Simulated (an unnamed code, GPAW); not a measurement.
# Accuracy in the optics of WS2 (model structure)

Aim: to see which settings the spectrum of WS2 (model structure) depends on. The cell was made here by substitution or stacking, whether or not such a phase is known. The cell is first relaxed with the unnamed code.

Method: DFT, PBE, plane-wave PAW (GPAW data sets), scalar-relativistic, RPA, optical limit, in GPAW 26.7.0.

### Step 1. Starting point

The cell holds 3 atoms: 1 W and 2 S. Cell: a = 3.223 Å, b = 3.223 Å, c = 30.084 Å, α = 90.0°, β = 90.0°, γ = 60.0°. All Mo replaced by W in a single layer of MoS2. Vacuum lies along c. The height across the vacuum is the one that the program set for its solve, not the one typed.

### Step 2. Relaxation

The structure was built or cut out here, so it is relaxed before any spectrum is computed.

This step: DFT, PBE, plane-wave PAW, default files, scalar-relativistic, relaxation (unnamed code).

File input.yaml:

```yaml
crystal:
  lattice:
    - [3.22250549, 0.0, 0.0]
    - [1.61125275, 2.79077163, 0.0]
    - [0.0, 0.0, 19.08115]
  atoms:
    - { symbol: W, position: [0.66666667, 0.66666667, 0.50016434] }
    - { symbol: S, position: [0.0, 0.0, 0.41766492] }
    - { symbol: S, position: [0.0, 0.0, 0.58233508] }
  periodic: [true, true, false]
kpoints:
  mp_grid: { grid: [8, 8, 1] }
scf:
  occupations: { method: fermi_dirac, width: 0.05 }
hamiltonian:
  xc: pbe
output:
  forces: true
  stress: true
relax:
  f_tol: 0.02
  max_steps: 50
  cell: {}
```

The run is started by

```sh
$ dft run input.yaml --threads 1 --pin off --max-ram 4096MiB --backend cpu --events-out ev --progress --plain --runs-dir out
```

Numbers of over 12 decimals in the logs are rounded to 6 here.

What it wrote:

```text
[...]
cell:  # Å, volume = 264.8465 Å³
    - [3.188325, -2.8561323502782587e-9, 0]
    - [1.594163, 2.761171, 0]
    - [0, 0, 30.084192]
  atoms:
    - { symbol: W, position: [0.666667, 0.666667, 0.317164] }
    - { symbol: S, position: [-1.4181261072679084e-16, -9.670435294398151e-17, 0.264979] }
    - { symbol: S, position: [-1.418631389361507e-16, -9.662856062996788e-17, 0.369349] }
[key lines of the parts left out:]
SCF converged after 10 iterations
Free energy (F): -12191.436812 eV
Fermi energy:    -4.745328 eV
P = ½ c Tr σ = -0.0153 N/m
```

It took 16 s on 1 thread of Arm Neoverse V2, shared host; peak memory 0.41 GiB.

With the open boundary the program solves in a cell lengthened to 30.1 Å along the normal; volumes below are of that cell.

Step by step:

| step | energy less that of the first step (eV) | largest force component (eV/Å) | volume (Å³) |
| --- | --- | --- | --- |
| 1 | 0.0000 | 0.2759 | 270.56 |
| 2 | -0.0135 | 0.0406 | 262.85 |
| 3 | -0.0146 | 0.0178 | 264.85 |
| 4* | -0.0144 | 0.0179 | 264.85 |

Relaxation steps marked * repeat the geometry before them on a plane-wave basis chosen anew for their cell, so energy and pressure can jump there.

Forces are held to the 6 operations that the run works with; a distortion that breaks them can't arise in this run.

| cell as run | before | after | change |
| --- | --- | --- | --- |
| a (Å) | 3.223 | 3.188 | -1.1 % |
| b (Å) | 3.223 | 3.188 | -1.1 % |

Final coordinates:

```
W S
1.0
     3.18833    0.00000    0.00000
     1.59416    2.76117    0.00000
     0.00000    0.00000   30.08419
W S
1 2
Direct
  0.66667 0.66667 0.31716
  0.00000 0.00000 0.26498
  0.00000 0.00000 0.36935
```

The relaxation ends with a largest force component of 0.018 eV/Å.

### Step 3. Ground state

The self-consistent density comes first; it also tells whether there is a gap, which decides the occupations and the need for a Drude term.

This step: DFT, PBE, plane-wave PAW (GPAW data sets), scalar-relativistic, ground state (GPAW 26.7.0).

The cell differs from the one that the last finished run ended in (c 30.084 → 19.081 Å).

File gs.py:

```python
from ase import Atoms
from ase.dft.bandgap import bandgap
from gpaw import GPAW, PW, FermiDirac

atoms = Atoms(['W', 'S', 'S'],
              cell=[[3.18832528, 0.00000000, 0.00000000],
                    [1.59416264, 2.76117068, 0.00000000],
                    [0.00000000, 0.00000000, 19.08115000]],
              scaled_positions=[[0.66666667, 0.66666667, 0.50000035],
                                [1.00000000, 1.00000000, 0.41772257],
                                [1.00000000, 1.00000000, 0.58227743]],
              pbc=[True, True, False])
atoms.calc = GPAW(mode=PW(400), xc='PBE', kpts={'size': (8, 8, 1), 'gamma': True},
                  occupations=FermiDirac(0.05), maxiter=150, txt='gs.txt')
print('energy (eV)', atoms.get_potential_energy())
print('Fermi level (eV)', atoms.calc.get_fermi_level())
print('valence electrons', atoms.calc.get_number_of_electrons())
print('gap (eV)', bandgap(atoms.calc, output=None)[0])
print('direct gap (eV)', bandgap(atoms.calc, direct=True, output=None)[0])
atoms.calc.write('gs.gpw')
```

The run is started by

```sh
$ OMP_NUM_THREADS=1 python gs.py
```

What it wrote:

```text
__  _  _
 | _ |_)|_||  |
 |__||  | ||/\| - 26.7.0

Versions:
  Python: 3.12.14
  ASE:    3.29.0
  Numpy:  2.5.5
  Scipy:  1.18.1
  Libxc:  7.0.0

Input parameters:
  mode=PW(ecut=400.0),
  kpts=MonkhorstPack(size=(8, 8, 1), gamma=True),
  maxiter=150,
  occupations=Occupations(name='fermi-dirac', width=0.05, fixmagmom=False),
  xc=XC(name='PBE')

Diagonalizing LCAO Hamiltonian
Converting LCAO to pw mode

            S

[...]
|         18 |         4.110 |     0.000 |
|         19 |         4.246 |     0.000 |

Gap: 2.095 eV
Transition (v -> c):
  (s=0, k=0, n=12, [0.00, 0.00, 0.00]) -> (s=0, k=9, n=13, [0.25, -0.38, 0.00])
Direct/indirect transitions are different
Direct gap: 2.248 eV
Transition at: (s=0, k=9, n=12, [0.25, -0.38, 0.00])
vacuum-level: 4.413  # V

--- standard output ---
energy (eV) -22.230060
Fermi level (eV) -0.346126
valence electrons 26.0
gap (eV) 2.095050
direct gap (eV) 2.248109
[key lines of the parts left out:]
Converged in 14 steps
Free energy:     -22.230060
dipole moment: (33.956166, 19.604601, 0.000022)  # |e|*Ang
```

Numbers from this step:

| Quantity | Value |
| --- | --- |
| energy | -22.23 eV |
| Fermi energy | -0.3461 eV |
| gap on the k-mesh | 2.095 eV |
| direct gap on the mesh | 2.248 eV |
| electrons | 26 |

There is a gap, 2.10 eV on this mesh (points off the mesh can give less), so no carriers' term is needed.

### Step 4. Bands for the response

At the fixed density, many empty bands are solved on the mesh of the response, since the spectrum sums over them.

This step: DFT, PBE, plane-wave PAW (GPAW data sets), scalar-relativistic, bands at fixed density (GPAW 26.7.0).

File nscf.py:

```python
from ase.dft.bandgap import bandgap
from gpaw import GPAW, FermiDirac

calc = GPAW('gs.gpw').fixed_density(kpts={'size': (24, 24, 1), 'gamma': True}, nbands=32, convergence={'bands': 26},
                                    occupations=FermiDirac(0.001), txt='nscf.txt')
print('gap (eV)', bandgap(calc, output=None)[0])
print('direct gap (eV)', bandgap(calc, direct=True, output=None)[0])
calc.write('full.gpw', mode='all')
```

The run is started by

```sh
$ OMP_NUM_THREADS=1 python nscf.py
```

What it wrote:

```text
Diagonalizing LCAO Hamiltonian
Converting LCAO to pw mode
convergence criteria:
- Maximum integral of absolute [eigenst]ate change: 4e-08 eV^2 / valence electron
maximum number of iterations: 150

SCF iterations
|iter     |      energy | eigst |  dens |
|iter:   1||             | +2.09 |       |
|iter:   2||             | +0.89 |       |
|iter:   3||             | -0.38 |       |
[...]
|iter:   9||             | -6.16 |       |
|iter:  10||             | -6.83 |       |
|iter:  11||             | -7.43c|       |
SCF steps: 11
  __  _  _
 | _ |_)|_||  |
 |__||  | ||/\| - 26.7.0

Versions:
  Python: 3.12.14
  ASE:    3.29.0
  Numpy:  2.5.5
  Scipy:  1.18.1
  Libxc:  7.0.0

Input parameters:
  mode=PW(ecut=400.0),
  convergence={'bands': 26},
  gpts=array([15, 15, 90]),
  kpts=MonkhorstPack(size=(24, 24, 1), gamma=True),
  maxiter=150,
  nbands=32,
  occupations=Occupations(name='fermi-dirac', width=0.001, fixmagmom=False),
  parallel={},
  xc=XC(name='PBE')

--- standard output ---
gap (eV) 1.801192
direct gap (eV) 1.801192
```

This step gave:

* gap on the k-mesh: 1.801 eV
* direct gap on the mesh: 1.801 eV

### Step 5. Dielectric function, RPA

Transitions between filled and empty bands, summed over the zone, give the optical response, so mesh, band count and broadening shape it.

The induced potential is part of this response.

This step: DFT, PBE, plane-wave PAW (GPAW data sets), scalar-relativistic, RPA, optical limit (GPAW 26.7.0).

File df.py:

```python
from gpaw.response.df import DielectricFunction

df = DielectricFunction('full.gpw', frequencies={'type': 'nonlinear', 'domega0': 0.03, 'omega2': 8},
                        ecut=80,
                        eta=0.05,
                        nbands=26,
                        truncation='2D',
                        txt='df.txt')
for direction in ['x', 'z']:
    df.get_polarizability(xc='RPA', direction=direction, filename=f'df_{direction}.csv')
```

The run is started by

```sh
$ OMP_NUM_THREADS=1 python df.py
```

What it wrote:

```text
Using integrator: PointIntegrator
NonLinearFrequencyDescriptor(from 0.000 to 86.247 eV, 527 points)
Nonperiodic BCs:  [False False  True]
Using integrator: PointIntegrator
NonLinearFrequencyDescriptor(from 0.000 to 86.247 eV, 527 points)
Nonperiodic BCs:  [False False  True]

Calculating chi0 body with:
    Ground state adapter containing:
    Number of spins: 1
    Number of kpoints: 576
    Number of irreducible kpoints: 157
    Number of completely occupied states: 13
    Number of partially occupied states: 13

    Linear response parametrization:
    q_c: [0.0, 0.0, 0.0]
[...]
Calculating chi0 optical extensions with:
    Ground state adapter containing:
    Number of spins: 1
    Number of kpoints: 576
    Number of irreducible kpoints: 157
    Number of completely occupied states: 13
    Number of partially occupied states: 13

    Linear response parametrization:
    Number of frequency points: 527
    Planewave cutoff: 80.0
    Number of bands: 26
    Number of planewaves: 285
    Broadening (eta): 0.05
Integrating chi0 head and wings.

Symmetries of q_c:
    Direct symmetries (Uq -> q): 2
    Indirect symmetries (TUq -> q): 2
In total 4 allowed symmetries.

157 groups of equivalent kpoints. 72.743056% reduction.

Integral kind: spectral function wings
```

This step gave:

```
static polarisability along x : 5.381 Å
```

The absorbance of the free sheet, E ∥ x has structure finer than the step of the table below, so its rows give means over 0.2 eV, whole bins alone (the curve runs from 0 to 5.87 eV). Peaks (eV: height): 3.26: 19.0, 3.64: 15.6, 4.16: 17.0, 4.47: 17.4, 4.84: 17.5, 5.32: 14.3, 5.66: 15.8.

Sum at mesh points, not converged in k; values under the direct gap are tails of Lorentzian lines. Absorbance of the free sheet, E ∥ x against photon energy; means over each step:

| photon energy (eV) | absorbance of the free sheet, E ∥ x (%) |
| --- | --- |
| 0.2 | 0.00115 |
| 0.4 | 0.00448 |
| 0.6 | 0.0105 |
| 0.8 | 0.0202 |
| 1.0 | 0.0354 |
| 1.2 | 0.0605 |
| 1.4 | 0.109 |
| 1.6 | 0.257 |
| 1.8 | 1.19 |
| 2.0 | 3.23 |
| 2.2 | 2.37 |
| 2.4 | 3.59 |
| 2.6 | 4.67 |
| 2.8 | 10.5 |
| 3.0 | 14.9 |
| 3.2 | 18.4 |
| 3.4 | 15.8 |
| 3.6 | 14.4 |
| 3.8 | 12.6 |
| 4.0 | 15.2 |
| 4.2 | 15.6 |
| 4.4 | 14.1 |
| 4.6 | 14.7 |
| 4.8 | 15.4 |
| 5.0 | 13.8 |
| 5.2 | 13.3 |
| 5.4 | 11.3 |
| 5.6 | 13.8 |

### Step 6. Fewer bands

Against step 5, at the same geometry, the band count changes.

How many empty bands does the window need?

df.py, as its differences from that of step 5:

```diff
@@ -5,6 +5,6 @@
                         eta=0.05,
-                        nbands=26,
+                        nbands=17,
                         truncation='2D',
                         txt='df.txt')
-for direction in ['x', 'z']:
+for direction in ['x']:
     df.get_polarizability(xc='RPA', direction=direction, filename=f'df_{direction}.csv')
```

The run is started by

```sh
$ OMP_NUM_THREADS=1 python df.py
```

What it wrote:

```text
Using integrator: PointIntegrator
NonLinearFrequencyDescriptor(from 0.000 to 79.533 eV, 519 points)
Nonperiodic BCs:  [False False  True]
Using integrator: PointIntegrator
NonLinearFrequencyDescriptor(from 0.000 to 79.533 eV, 519 points)
Nonperiodic BCs:  [False False  True]

Calculating chi0 body with:
    Ground state adapter containing:
    Number of spins: 1
    Number of kpoints: 576
    Number of irreducible kpoints: 157
    Number of completely occupied states: 13
    Number of partially occupied states: 13

    Linear response parametrization:
    q_c: [0.0, 0.0, 0.0]
[...]
Calculating chi0 optical extensions with:
    Ground state adapter containing:
    Number of spins: 1
    Number of kpoints: 576
    Number of irreducible kpoints: 157
    Number of completely occupied states: 13
    Number of partially occupied states: 13

    Linear response parametrization:
    Number of frequency points: 519
    Planewave cutoff: 80.0
    Number of bands: 17
    Number of planewaves: 285
    Broadening (eta): 0.05
Integrating chi0 head and wings.

Symmetries of q_c:
    Direct symmetries (Uq -> q): 2
    Indirect symmetries (TUq -> q): 2
In total 4 allowed symmetries.

157 groups of equivalent kpoints. 72.743056% reduction.

Integral kind: spectral function wings
```

Numbers from this step:

| Quantity | Value |
| --- | --- |
| static polarisability along x | 4.786 Å |

The absorbance of the free sheet has structure finer than the step of the table below, so its rows give means over 0.2 eV, whole bins alone (the curve runs from 0 to 5.87 eV). Peaks (eV: height): base run 3.26: 19.0, 3.64: 15.6, 4.16: 17.0, 4.47: 17.4, 4.84: 17.5, 5.32: 14.3, 5.66: 15.8; fewer bands 3.26: 19.0, 3.64: 15.9, 4.16: 17.1, 4.47: 17.6, 4.84: 17.7, 5.32: 14.6, 5.66: 16.3.

The runs together. Table of absorbance of the free sheet by photon energy; means over each step:

| photon energy (eV) | base run (%) | fewer bands (%) |
| --- | --- | --- |
| 0.2 | 0.00115 | 0.00113 |
| 0.4 | 0.00448 | 0.00437 |
| 0.6 | 0.0105 | 0.0103 |
| 0.8 | 0.0202 | 0.0197 |
| 1.0 | 0.0354 | 0.0346 |
| 1.2 | 0.0605 | 0.0591 |
| 1.4 | 0.109 | 0.106 |
| 1.6 | 0.257 | 0.250 |
| 1.8 | 1.19 | 1.16 |
| 2.0 | 3.23 | 3.15 |
| 2.2 | 2.37 | 2.30 |
| 2.4 | 3.59 | 3.50 |
| 2.6 | 4.67 | 4.54 |
| 2.8 | 10.5 | 10.3 |
| 3.0 | 14.9 | 14.6 |
| 3.2 | 18.4 | 18.3 |
| 3.4 | 15.8 | 16.0 |
| 3.6 | 14.4 | 14.6 |
| 3.8 | 12.6 | 12.9 |
| 4.0 | 15.2 | 15.4 |
| 4.2 | 15.6 | 15.8 |
| 4.4 | 14.1 | 14.2 |
| 4.6 | 14.7 | 14.8 |
| 4.8 | 15.4 | 15.6 |
| 5.0 | 13.8 | 14.1 |
| 5.2 | 13.3 | 13.5 |
| 5.4 | 11.3 | 11.6 |
| 5.6 | 13.8 | 14.2 |

The static polarisability goes from 5.38 to 4.79 Å.

### Step 7. Scissors of 1 eV

A scissors shift moves all empty bands up rigidly, as a cheap stand-in for the quasiparticle correction.

df.py, as its differences from that of step 6:

```diff
@@ -5,4 +5,5 @@
                         eta=0.05,
-                        nbands=17,
+                        nbands=26,
                         truncation='2D',
+                        eshift=1,
                         txt='df.txt')
```

The run is started by

```sh
$ OMP_NUM_THREADS=1 python df.py
```

What it wrote:

```text
Using integrator: PointIntegrator
NonLinearFrequencyDescriptor(from 0.000 to 86.247 eV, 527 points)
Nonperiodic BCs:  [False False  True]
Using integrator: PointIntegrator
NonLinearFrequencyDescriptor(from 0.000 to 86.247 eV, 527 points)
Nonperiodic BCs:  [False False  True]

Calculating chi0 body with:
    Ground state adapter containing:
    Number of spins: 1
    Number of kpoints: 576
    Number of irreducible kpoints: 157
    Number of completely occupied states: 13
    Number of partially occupied states: 13

    Linear response parametrization:
    q_c: [0.0, 0.0, 0.0]
[...]
Calculating chi0 optical extensions with:
    Ground state adapter containing:
    Number of spins: 1
    Number of kpoints: 576
    Number of irreducible kpoints: 157
    Number of completely occupied states: 13
    Number of partially occupied states: 13

    Linear response parametrization:
    Number of frequency points: 527
    Planewave cutoff: 80.0
    Number of bands: 26
    Number of planewaves: 285
    Broadening (eta): 0.05
Integrating chi0 head and wings.

Symmetries of q_c:
    Direct symmetries (Uq -> q): 2
    Indirect symmetries (TUq -> q): 2
In total 4 allowed symmetries.

157 groups of equivalent kpoints. 72.743056% reduction.

Integral kind: spectral function wings
```

This step gave:

- static polarisability along x: 4.348 Å

The absorbance of the free sheet has structure finer than the step of the table below, so its rows give means over 0.25 eV, whole bins alone (the curve runs from 0 to 5.87 eV). Peaks (eV: height): base run 3.261: 19.0, 3.636: 15.6, 4.156: 17.0, 4.470: 17.4, 4.840: 17.5, 5.318: 14.3, 5.665: 15.8; scissors of 1 eV 2.978: 6.80, 4.290: 23.3, 5.173: 20.4, 5.466: 20.3.

The runs together. The absorbance of the free sheet by photon energy; means over each step:

| photon energy (eV) | base run (%) | scissors of 1 eV (%) |
| --- | --- | --- |
| 0.25 | 0.00182 | 7.8e-4 |
| 0.50 | 0.00717 | 0.00301 |
| 0.75 | 0.0174 | 0.00695 |
| 1.00 | 0.0356 | 0.0130 |
| 1.25 | 0.0700 | 0.0219 |
| 1.50 | 0.159 | 0.0348 |
| 1.75 | 0.894 | 0.0540 |
| 2.00 | 2.91 | 0.0845 |
| 2.25 | 2.87 | 0.139 |
| 2.50 | 3.39 | 0.278 |
| 2.75 | 9.44 | 1.41 |
| 3.00 | 14.8 | 4.29 |
| 3.25 | 17.8 | 4.11 |
| 3.50 | 14.9 | 4.72 |
| 3.75 | 13.2 | 12.3 |
| 4.00 | 15.0 | 18.7 |
| 4.25 | 14.6 | 22.1 |
| 4.50 | 15.3 | 18.6 |
| 4.75 | 14.6 | 16.3 |
| 5.00 | 13.9 | 18.1 |
| 5.25 | 13.4 | 17.5 |
| 5.50 | 11.5 | 18.0 |

The static polarisability goes from 5.38 to 4.35 Å.

### Step 8. Tetrahedron sum

Tetrahedron integration interpolates energies linearly between mesh points.

df.py, as its differences from that of step 7:

```diff
@@ -7,3 +7,3 @@
                         truncation='2D',
-                        eshift=1,
+                        integrationmode='tetrahedron integration',
                         txt='df.txt')
```

The run is started by

```sh
$ OMP_NUM_THREADS=1 python df.py
```

What it wrote:

```text
Using integrator: TetrahedronIntegrator

--- standard output ---
[traceback left out]
ValueError: The ground state k-point grid does not include all vertices of the IBZ. Please use optimal_monkhorst_pack_grid(..., contains_ibz_vertices=True) from gpaw.bztools to generate your k-point grid.
```

The run ended with an error.

The program's message: “ValueError: The ground state k-point grid does not include all vertices of the IBZ. Please use optimal_monkhorst_pack_grid(..., contains_ibz_vertices=True) from gpaw.bztools to generate your k-point g …”

[end of part 1 of 2]

[Machine, clock and banner lines and Python warnings are left out of the logs.]

[Logs are printed without paths, hosts, clocks, repeated set-up lines and the standing remarks that a program may print on its own settings, such as how far it seeks lower states.]

[Hosts, paths, dates, database ids (printed as entryN), source tags and the programs' standing remarks are cut or masked in the printed files.]
